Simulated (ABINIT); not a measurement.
# SnS2 (Berndtite-2T): G0W0 in ABINIT against the exchange cutoff

Wanted: the cheapest exchange cutoff that holds the gap of SnS2 (Berndtite-2T).

Method: PBE and many-body steps on it, plane waves, in ABINIT 10.8.3.

Report form: the programs' logs are mostly left out.

The database entry behind the starting cell differs from later determinations by our own check (c about 0.5 % short), so it need not match the best structure at ambient conditions.

### Step 1. The starting structure

It takes space group P-3m1 (No. 164, trigonal). Conventional cell: a = 3.639 Å, b = 3.639 Å, c = 5.868 Å, α = 90.00°, β = 90.00°, γ = 120.00°. Nearest to Sn lie 6 S at 2.56 Å. Nearest to S lie 3 Sn at 2.56 Å. Farther neighbours and most contacts between anions are not listed.

The cell and positions come from the Crystallography Open Database and are kept as given unless a step says otherwise.

### Step 2. Screening, 3×3×2 mesh, 122 bands, screening to 163.3 eV

This step: ABINIT 10.8.3; RPA screening on PBE, plane waves, norm-conserving pseudopotentials.

The RPA dielectric matrix is built and inverted for each q.

Input file run.abi:

```
acell 3*1.0 Angstrom
rprim 
  3.639000000016 -0.000000000004 0.000000000000
  -1.819500000005 3.151466444388 0.000000000000
  0.000000000000 0.000000000000 5.868000000000
ntypat 2
znucl 50 16
natom 3
typat 1 2 2
xred 
  0.000000000000 0.000000000000 0.000000000000
  0.333333333333 0.666666666667 0.250000000000
  0.666666666667 0.333333333333 0.750000000000
pp_dirpath "pseudos"
pseudos "Sn.upf, S.upf"
ecut 32
ngkpt 3 3 2
nshiftk 1
shiftk 0 0 0
kptopt 1
chksymbreak 0
istwfk *1
occopt 1
irdwfk 1
optdriver 3
nband 122
ecuteps 6
inclvkb 2
awtr 1
symchi 1
indata_prefix "in"
outdata_prefix "out"
tmpdata_prefix "tmp"
```

Run with:

```console
$ OMP_NUM_THREADS=1 mpirun -n 8 abinit run.abi > log
```

It took 19 s on 8 MPI ranks of Intel Xeon Platinum 8488C (Sapphire Rapids), shared host; peak memory 1.3 GiB.

Numbers from this step:

```yaml
eps_infinity_with_local_fields_on_this_mesh_along_the_program_s_q_direction: 10.99
the_same_without_local_fields: 12.80
plasma_frequency: 23.08 eV
plane_waves_in_the_screening_matrix: 313
```

Local fields lower ε∞ by 14 %. On a Γ-centred mesh this coarse the value itself is usually too large, while a short band sum pulls it down.

### Step 3. 3.2 Ha

This step: G0W0 on PBE, plane waves, norm-conserving pseudopotentials.

Edit run.abi of step 2 so:

```diff
@@ -24,8 +24,17 @@
 irdwfk 1
-optdriver 3
+optdriver 4
 nband 122
+gwcalctyp 0
+ecutsigx 3.2
+symsigma 1
+nkptgw 2
+kptgw 
+  0.0000000000 0.0000000000 0.0000000000
+  0.3333333333 0.0000000000 0.5000000000
+bdgw 
+  11 15
+  12 15
 ecuteps 6
-inclvkb 2
-awtr 1
-symchi 1
+irdscr 1
+ppmodel 1
 indata_prefix "in"
```

Run time: 5.7 s. Hardware: 8 MPI ranks; peak memory 0.53 GiB; 43 s of CPU time.

Numbers from this step:

| Item | Value |
| --- | --- |
| G0W0 gap on the points computed | 2.831 eV |
| starting gap on the mesh | 1.890 eV |
| k of the valence top | 0, 0, 0 |
| k of the conduction bottom | 0.3333, 0, 0.5 |
| Z at the valence top | 0.772 |
| Z at the conduction bottom | 0.794 |
| least direct G0W0 gap on the computed points | 2.954 eV |

### Step 4. 6.4 Ha

Edit run.abi of step 3 so:

```diff
@@ -27,3 +27,3 @@
 gwcalctyp 0
-ecutsigx 3.2
+ecutsigx 6.4
 symsigma 1
```

Run time: 15 s. Hardware: 8 MPI ranks; peak memory 1.2 GiB; 2 min of CPU time.

Numbers from this step:

| Property | Result |
| --- | --- |
| G0W0 gap on the points computed | 2.692 eV |
| starting gap on the mesh | 1.890 eV |
| k of the valence top | 0, 0, 0 |
| k of the conduction bottom | 0.3333, 0, 0.5 |
| Z at the valence top | 0.769 |
| Z at the conduction bottom | 0.792 |
| least direct G0W0 gap on the computed points | 2.765 eV |

### Step 5. 12.8 Ha

The self-energy is evaluated for the states that the input lists, and the levels follow from it, in one-shot runs by the linearised quasiparticle equation.

Edit run.abi of step 4 so:

```diff
@@ -27,3 +27,3 @@
 gwcalctyp 0
-ecutsigx 6.4
+ecutsigx 12.8
 symsigma 1
```

It took 11 s on 8 MPI ranks; peak memory 1.3 GiB.

This step gave:

- G0W0 gap on the points computed: 2.639 eV
- starting gap on the mesh: 1.890 eV
- k of the valence top: 0, 0, 0
- k of the conduction bottom: 0.3333, 0, 0.5
- least direct G0W0 gap on the computed points: 2.710 eV

The gap on the mesh goes from 1.89 eV to 2.64 eV, a correction of +0.75 eV.

### Step 6. 22.4 Ha

Edit run.abi of step 5 so:

```diff
@@ -27,3 +27,3 @@
 gwcalctyp 0
-ecutsigx 12.8
+ecutsigx 22.4
 symsigma 1
```

Run time: 13 s. Hardware: 8 MPI ranks; peak memory 1.3 GiB.

This step gave:

```
G0W0 gap on the points computed              : 2.635 eV
starting gap on the mesh                     : 1.890 eV
k of the valence top                         : 0, 0, 0
k of the conduction bottom                   : 0.3333, 0, 0.5
least direct G0W0 gap on the computed points : 2.706 eV
```

Against the run before, the gap moves by −0.004 eV.

### Step 7. 32 Ha

Edit run.abi of step 6 so:

```diff
@@ -27,3 +27,3 @@
 gwcalctyp 0
-ecutsigx 22.4
+ecutsigx 32
 symsigma 1
```

Elapsed: 12 s, on 8 MPI ranks; peak memory 1.3 GiB.

This step gave:

```yaml
g0w0_gap_on_the_points_computed: 2.633 eV
starting_gap_on_the_mesh: 1.890 eV
k_of_the_valence_top: 0, 0, 0
k_of_the_conduction_bottom: 0.3333, 0, 0.5
least_direct_g0w0_gap_on_the_computed_points: 2.705 eV
```

Against the run before, the gap moves by −0.002 eV.

### Step 8. Side by side

Times are wall times on 8 MPI ranks of Intel Xeon Platinum 8488C (Sapphire Rapids), shared host, good to a factor of about two. A run's time includes the screening step that it read.

```csv
run,mesh,bands,screening cutoff (eV),DFT gap (eV),gap on the mesh (eV),direct (eV),ε∞ used,time
3.2 Ha,3×3×2,122,163.3,1.890,2.831,2.954,10.99,24 s
6.4 Ha,3×3×2,122,163.3,1.890,2.692,2.765,10.99,34 s
12.8 Ha,3×3×2,122,163.3,1.890,2.639,2.710,10.99,30 s
22.4 Ha,3×3×2,122,163.3,1.890,2.635,2.706,10.99,32 s
32 Ha,3×3×2,122,163.3,1.890,2.633,2.705,10.99,30 s
```

### Step 9. Results

```yaml
3p2_ha: 2.831 eV
6p4_ha: 2.692 eV
12p8_ha: 2.639 eV
22p4_ha: 2.635 eV
32_ha: 2.633 eV
known_limits: not at the basis limit; exchange with frozen shells missing; no spin-orbit coupling; coarse k mesh
```

**Reading.** The setting moved: exchange cutoff. From 3.2 Ha to 32 Ha the gap moves by −0.20 eV. It holds to 0.03 eV from 12.8 Ha on. Bands and screening cutoff are coupled, so a series along one setting does not show full convergence. Below the screening cutoff the correlation part is cut too. Bands and cutoff are finite, so the gap is not at the basis limit. The miss can reach some tenths of an eV and take either sign; the mesh is an error of its own. In the G0W0 runs levels were corrected at 2 k points alone, so a gap called «on the mesh» is the least over those, and an edge elsewhere would be missed. The 3×3×2 mesh is coarse for this cell, which bears on the long-range parts of exchange and screening. The norm-conserving file of at least one element keeps a d shell over frozen s and p shells of the same row. Exchange with those shells is missing from the self-energy, an error of 0.3 to 0.9 eV in cases checked, whose sign depends on which edge lies on those atoms. The many-body steps are scalar-relativistic: spin-orbit coupling is not in them.

[Paths, hosts, dates, memory and timing lines, banners, echoed tables and standing remarks are left out of the program output.]

[Logs are printed without paths, hosts, clocks, repeated set-up lines and the standing remarks that a program may print on its own settings, such as how far it seeks lower states.]

[Runs of the session that timed out or met a known fault of the program may be left out.]

[Hosts, paths, dates, database ids (printed as entryN), source tags and the programs' standing remarks are cut or masked in the printed files.]

[G0W0 gaps are taken among the corrected bands and points alone; a level outside them can change the order at an edge.]

[Where the unnamed code stands beside ABINIT at settings called matched, ABINIT's density can come from a denser mesh and the files from another edition; pairs whose starting gaps differed by over 0.03 eV were left out, so agreement reads better than it is.]
